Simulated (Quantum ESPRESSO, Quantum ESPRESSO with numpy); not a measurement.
# SrO under biaxial strain, [001] free, part 2 of 2

How do the gap, the valleys and the masses of SrO change in a film strained to its substrate, grown along [001]? The cell was relaxed beforehand at this level; its volume lies 3.4 % over that of the starting entry.

Quantum ESPRESSO 7.5; DFT PBE, scalar-relativistic, plane waves, PseudoDojo norm-conserving pseudopotentials, table sr-pbe-0.4.1-standard.

So far, gap (eV): step 4 (band edges, strain +0 %) 3.33; step 8 (strain 0.005) 3.30; step 10 (strain -0.01) 3.29; step 12 (strain 0.01) 3.27; step 14 (strain -0.015) 3.27.

The database entry behind the starting cell differs from later determinations by our own check (about 0.5 % short), so it need not match the best structure at ambient conditions.

## 15. Cell, strain +1.5 %

The cell differs from the one that the last finished run ended in (a 3.660 → 3.683 Å, b 3.660 → 3.683 Å, c 3.615 → 3.725 Å, α 60.4 → 59.6°, β 60.4 → 59.6°, γ 59.2 → 60.8°).

Input file scf.in:

```
 &control
    calculation='scf',
    prefix='x',
    outdir='./tmp',
    pseudo_dir='./pseudo',
    tprnfor=.true.,
    tstress=.true.,
 /
 &system
    ibrav=0,
    nat=2,
    ntyp=2,
    ecutwfc=84.0,
    occupations='smearing',
    smearing='gaussian',
    degauss=0.001,
 /
 &electrons
    conv_thr=1.0d-10,
    mixing_beta=0.7,
    electron_maxstep=100,
 /
ATOMIC_SPECIES
 Sr     87.6200  Sr.upf
 O      15.9990  O.upf
CELL_PARAMETERS angstrom
     0.000000000    2.634126940    2.573707230
     2.634126940    0.000000000    2.573707230
     2.634126940    2.634126940    0.000000000
ATOMIC_POSITIONS crystal
 Sr     0.500000000   0.500000000   0.500000000
 O      0.000000000   0.000000000   0.000000000
K_POINTS automatic
 6 6 6 0 0 0
```

On the command line:

```sh
$ OMP_NUM_THREADS=1 mpirun -n 4 pw.x -nk 4 -in scf.in > scf.out
```

Elapsed: 8.7 s, on 4 MPI ranks of Arm Neoverse V1, shared host; peak memory 0.16 GiB; 34 s of CPU time.

With a free strain of -0.83 %, built into this cell, the stress on the free axis is gone.

## 16. Band edges, strain +1.5 %

Input file bands.in:

```
 &control
  verbosity = 'high'
    calculation='bands',
    prefix='x',
    outdir='./tmp',
    pseudo_dir='./pseudo',
 /
 &system
  nbnd = 16
    ibrav=0,
    nat=2,
    ntyp=2,
    ecutwfc=84.0,
    occupations='smearing',
    smearing='gaussian',
    degauss=0.001,
 /
 &electrons
  diago_full_acc = .true.
  diago_thr_init = 1.0d-9
    conv_thr=1.0d-10,
    mixing_beta=0.7,
    electron_maxstep=100,
 /
ATOMIC_SPECIES
 Sr     87.6200  Sr.upf
 O      15.9990  O.upf
CELL_PARAMETERS angstrom
     0.000000000    2.634126940    2.573707230
     2.634126940    0.000000000    2.573707230
     2.634126940    2.634126940    0.000000000
ATOMIC_POSITIONS crystal
 Sr     0.500000000   0.500000000   0.500000000
 O      0.000000000   0.000000000   0.000000000
K_POINTS crystal
 265
   0.000000000  0.500000000  0.500000000 1
   0.000000000  0.516769373  0.516769373 1
   0.016769373  0.500000000  0.516769373 1
   0.016384729  0.516384729  0.500000000 1
   0.011857737  0.511857737  0.523715475 1
  -0.011857737  0.511857737  0.500000000 1
   0.011585753  0.523443490  0.511857737 1
  -0.011585753  0.500271984  0.511857737 1
      [... 257 more points cut here ...]
```

On the command line:

```sh
$ OMP_NUM_THREADS=1 mpirun -n 4 pw.x -nk 4 -in bands.in > bands.out
```

Run time: 46 s. Hardware: 4 MPI ranks; peak memory 0.16 GiB; 3.1 min of CPU time.

Principal masses from central differences at 0.008 and 0.03 1/Å; none where several bands meet, where no mass tensor could be fitted or where the gap at the point is too small for a parabola; 0.04 and 0.08 1/Å away from Γ, extrapolated to zero step, since the plane-wave count jumps with k. Band extrema:

```tsv
band	point	k1	k2	k3	valleys in the zone	degeneracy	E - E_VBM (eV)	direct gap there (eV)	m1 (m_e)	m2 (m_e)	m3 (m_e)	DOS mass of one valley (m_e)	conductivity mass (m_e)	non-parabolicity (1/eV)
conduction	(0,0.5,0.5)	0	0.5	0.5	2	1	3.321	3.42	0.404	0.42	1.24	0.594	0.53	-
conduction	(0.5,0.5,0)	0.5	0.5	0	1	1	3.237	3.424	0.414	0.414	1.21	0.592	0.53	-
conduction	Γ	0	0	0	1	1	3.61	3.61	0.321	0.321	0.368	0.336	0.336	-
valence	Γ	0	0	0	1	1	0	3.61	0.323	4.64	4.64	1.91	0.851	-
valence	(0,0.5,0.5)	0	0.5	0.5	2	1	-0.0989	3.42	0.504	1.69	12.1	2.18	1.13	-
```

The gap is 3.237 eV, -96 meV against the first member of the series.

## 17. Cell, strain -2 %

The cell differs from the one that the last finished run ended in (a 3.683 → 3.657 Å, b 3.683 → 3.657 Å, c 3.725 → 3.597 Å, α 59.6 → 60.5°, β 59.6 → 60.5°, γ 60.8 → 58.9°).

Changes to scf.in since step 15:

```diff
@@ -26,5 +26,5 @@
 CELL_PARAMETERS angstrom
-     0.000000000    2.634126940    2.573707230
-     2.634126940    0.000000000    2.573707230
-     2.634126940    2.634126940    0.000000000
+     0.000000000    2.543294977    2.627501684
+     2.543294977    0.000000000    2.627501684
+     2.543294977    2.543294977    0.000000000
 ATOMIC_POSITIONS crystal
```

On the command line:

```sh
$ OMP_NUM_THREADS=1 mpirun -n 4 pw.x -nk 4 -in scf.in > scf.out
```

Wall time 7.6 s (4 MPI ranks); peak memory 0.16 GiB; 30 s of CPU time.

With a free strain of +1.24 %, built into this cell, the stress on the free axis is gone.

## 18. Band edges, strain -2 %

Input file bands.in:

```
 &control
  verbosity = 'high'
    calculation='bands',
    prefix='x',
    outdir='./tmp',
    pseudo_dir='./pseudo',
 /
 &system
  nbnd = 16
    ibrav=0,
    nat=2,
    ntyp=2,
    ecutwfc=84.0,
    occupations='smearing',
    smearing='gaussian',
    degauss=0.001,
 /
 &electrons
  diago_full_acc = .true.
  diago_thr_init = 1.0d-9
    conv_thr=1.0d-10,
    mixing_beta=0.7,
    electron_maxstep=100,
 /
ATOMIC_SPECIES
 Sr     87.6200  Sr.upf
 O      15.9990  O.upf
CELL_PARAMETERS angstrom
     0.000000000    2.543294977    2.627501684
     2.543294977    0.000000000    2.627501684
     2.543294977    2.543294977    0.000000000
ATOMIC_POSITIONS crystal
 Sr     0.500000000   0.500000000   0.500000000
 O      0.000000000   0.000000000   0.000000000
K_POINTS crystal
 265
   0.000000000  0.500000000  0.500000000 1
   0.000000000  0.516191119  0.516191119 1
   0.016191119  0.500000000  0.516191119 1
   0.016727195  0.516727195  0.500000000 1
   0.011448850  0.511448850  0.522897700 1
  -0.011448850  0.511448850  0.500000000 1
   0.011827913  0.523276763  0.511448850 1
  -0.011827913  0.499620937  0.511448850 1
      [... 257 more points cut here ...]
```

On the command line:

```sh
$ OMP_NUM_THREADS=1 mpirun -n 4 pw.x -nk 4 -in bands.in > bands.out
```

Elapsed: 37 s, on 4 MPI ranks; peak memory 0.16 GiB.

Principal masses from central differences at 0.008 and 0.03 1/Å; none where several bands meet, where no mass tensor could be fitted or where the gap at the point is too small for a parabola; 0.04 and 0.08 1/Å away from Γ, extrapolated to zero step, since the plane-wave count jumps with k. Band extrema:

```tsv
band	point	k1	k2	k3	valleys in the zone	degeneracy	E - E_VBM (eV)	direct gap there (eV)	m1 (m_e)	m2 (m_e)	m3 (m_e)	DOS mass of one valley (m_e)	conductivity mass (m_e)	non-parabolicity (1/eV)
conduction	(0,0.5,0.5)	0	0.5	0.5	2	1	3.252	3.317	0.39	0.412	1.21	0.579	0.516	-
conduction	(0.5,0.5,0)	0.5	0.5	0	1	1	3.364	3.436	0.398	0.398	1.24	0.582	0.515	-
conduction	Γ	0	0	0	1	1	3.954	3.954	0.297	0.369	0.369	0.343	0.341	-
valence	Γ	0	0	0	1	2	0	3.954	-	-	-	-	-	-
valence	(0,0.5,0.5)	0	0.5	0.5	2	1	-0.0649	3.317	0.486	1.74	7.69	1.87	1.09	-
```

The gap is 3.252 eV, -80 meV against the first member of the series.

## 19. Cell, strain +2 %

The cell differs from the one that the last finished run ended in (a 3.657 → 3.687 Å, b 3.657 → 3.687 Å, c 3.597 → 3.744 Å, α 60.5 → 59.5°, β 60.5 → 59.5°, γ 58.9 → 61.0°).

Changes to scf.in since step 17:

```diff
@@ -26,5 +26,5 @@
 CELL_PARAMETERS angstrom
-     0.000000000    2.543294977    2.627501684
-     2.543294977    0.000000000    2.627501684
-     2.543294977    2.543294977    0.000000000
+     0.000000000    2.647102935    2.566811374
+     2.647102935    0.000000000    2.566811374
+     2.647102935    2.647102935    0.000000000
 ATOMIC_POSITIONS crystal
```

On the command line:

```sh
$ OMP_NUM_THREADS=1 mpirun -n 4 pw.x -nk 4 -in scf.in > scf.out
```

Run time: 8.7 s. Hardware: 4 MPI ranks; peak memory 0.16 GiB; 34 s of CPU time.

With a free strain of -1.09 %, built into this cell, the stress on the free axis is gone.

## 20. Band edges, strain +2 %

Input file bands.in:

```
 &control
  verbosity = 'high'
    calculation='bands',
    prefix='x',
    outdir='./tmp',
    pseudo_dir='./pseudo',
 /
 &system
  nbnd = 16
    ibrav=0,
    nat=2,
    ntyp=2,
    ecutwfc=84.0,
    occupations='smearing',
    smearing='gaussian',
    degauss=0.001,
 /
 &electrons
  diago_full_acc = .true.
  diago_thr_init = 1.0d-9
    conv_thr=1.0d-10,
    mixing_beta=0.7,
    electron_maxstep=100,
 /
ATOMIC_SPECIES
 Sr     87.6200  Sr.upf
 O      15.9990  O.upf
CELL_PARAMETERS angstrom
     0.000000000    2.647102935    2.566811374
     2.647102935    0.000000000    2.566811374
     2.647102935    2.647102935    0.000000000
ATOMIC_POSITIONS crystal
 Sr     0.500000000   0.500000000   0.500000000
 O      0.000000000   0.000000000   0.000000000
K_POINTS crystal
 265
   0.000000000  0.500000000  0.500000000 1
   0.000000000  0.516851981  0.516851981 1
   0.016851981  0.500000000  0.516851981 1
   0.016340829  0.516340829  0.500000000 1
   0.011916150  0.511916150  0.523832300 1
  -0.011916150  0.511916150  0.500000000 1
   0.011554711  0.523470861  0.511916150 1
  -0.011554711  0.500361439  0.511916150 1
      [... 257 more points cut here ...]
```

On the command line:

```sh
$ OMP_NUM_THREADS=1 mpirun -n 4 pw.x -nk 4 -in bands.in > bands.out
```

Elapsed: 44 s, on 4 MPI ranks; peak memory 0.16 GiB; 2.9 min of CPU time.

Principal masses from central differences at 0.008 and 0.03 1/Å; none where several bands meet, where no mass tensor could be fitted or where the gap at the point is too small for a parabola; 0.04 and 0.08 1/Å away from Γ, extrapolated to zero step, since the plane-wave count jumps with k. Band extrema:

```tsv
band	point	k1	k2	k3	valleys in the zone	degeneracy	E - E_VBM (eV)	direct gap there (eV)	m1 (m_e)	m2 (m_e)	m3 (m_e)	DOS mass of one valley (m_e)	conductivity mass (m_e)	non-parabolicity (1/eV)
conduction	(0,0.5,0.5)	0	0.5	0.5	2	1	3.319	3.418	0.403	0.424	1.24	0.597	0.532	-
conduction	(0.5,0.5,0)	0.5	0.5	0	1	1	3.206	3.421	0.416	0.416	1.21	0.594	0.533	-
conduction	Γ	0	0	0	1	1	3.539	3.539	0.317	0.317	0.378	0.336	0.335	-
valence	Γ	0	0	0	1	1	0	3.539	0.323	4.73	4.73	1.93	0.853	-
valence	(0,0.5,0.5)	0	0.5	0.5	2	1	-0.0995	3.418	0.496	1.73	12.8	2.22	1.12	-
```

The gap is 3.206 eV, -127 meV against the first member of the series.

## 21. The series

This step: DFT PBE, scalar-relativistic, plane waves, PseudoDojo norm-conserving pseudopotentials, table sr-pbe-0.4.1-standard (Quantum ESPRESSO with numpy post-processing).

In-plane strain imposed, axis 001 free. Series, by row:

```tsv
imposed strain	strain of the first free axis	strain of the second free axis	pressure (GPa)	volume (Å³/atom)	gap (eV)	VBM	CBM	electron conductivity mass (m_e)	hole conductivity mass (m_e)	next valence level below the top (eV)	next conduction valley above the bottom (eV)
-0.02	0.01245	-	2.77	17	3.252	Γ	(0,0.5,0.5)	0.516	1.34	0.1077	0.1112
-0.015	0.00925	-	2.01	17.11	3.272	Γ	(0,0.5,0.5)	0.518	1.41	0.0796	0.0838
-0.01	0.00615	-	1.3	17.24	3.292	Γ	(0,0.5,0.5)	0.52	1.48	0.0524	0.0564
-0.005	0.003	-	0.64	17.36	3.313	Γ	(0,0.5,0.5)	0.521	1.52	0.0257	0.0282
0	1.40e-4	-	0.01	17.48	3.333	Γ	(0,0.5,0.5)	0.523	1.47	-	0.4838
0.005	-0.00272	-	-0.57	17.61	3.301	Γ	(0.5,0.5,0)	0.526	-	0.0242	0.0276
0.01	-0.00548	-	-1.12	17.73	3.269	Γ	(0.5,0.5,0)	0.528	0.858	0.0479	0.0557
0.015	-0.00828	-	-1.62	17.86	3.237	Γ	(0.5,0.5,0)	0.53	0.851	0.0712	0.0843
0.02	-0.01094	-	-2.09	17.99	3.206	Γ	(0.5,0.5,0)	0.533	0.853	0.0936	0.1128
```

## 22. Results

```json
{"strain -2 %": "gap 3.252 eV, electron conductivity mass 0.516 mₑ", "strain -1.5 %": "gap 3.272 eV, electron conductivity mass 0.518 mₑ", "strain -1 %": "gap 3.292 eV, electron conductivity mass 0.52 mₑ", "strain -0.5 %": "gap 3.313 eV, electron conductivity mass 0.521 mₑ", "strain +0 %": "gap 3.333 eV, electron conductivity mass 0.523 mₑ", "strain +0.5 %": "gap 3.301 eV, electron conductivity mass 0.526 mₑ", "strain +1 %": "gap 3.269 eV, electron conductivity mass 0.528 mₑ", "strain +1.5 %": "gap 3.237 eV, electron conductivity mass 0.53 mₑ", "strain +2 %": "gap 3.206 eV, electron conductivity mass 0.533 mₑ"}
```

**Reading.** Under compression the gap changes by -40 meV for each per cent of compression (line through 5 points, worst residual 0 meV). Under tension the gap changes by -63 meV for each per cent of tension (line through 5 points, worst residual 0 meV). At small strain the free axis responds with -0.58 times the imposed strain, which is −2C12/C11 in a cubic crystal. The strain splits the valence top: the next level lies 52 meV below it at -1 % and 48 meV below it at +1 %. Without spin–orbit coupling, spacings that are not well above its splitting, and the hole masses, are not those of the real crystal. The structure type is kept, and no dislocations or phase changes relieve the strain. The electron mass in the table averages three directions; which valleys are lowest decides the masses in and across the plane. Masses in the series are curvatures where the edge is a single band and thermal averages where it is degenerate or crowded, so they are not all alike in kind. Semilocal functionals usually give gaps that are too small, and light masses that are too light along with them. Spin–orbit coupling is left out, which can shift and split bands of the heavier elements.

[Launcher and loader lines and one remark on files are left out of these logs.]

[Logs are printed without paths, hosts, clocks, repeated set-up lines and the standing remarks that a program may print on its own settings, such as how far it seeks lower states.]

[Hosts, paths, dates, database ids (printed as entryN), source tags and the programs' standing remarks are cut or masked in the printed files.]
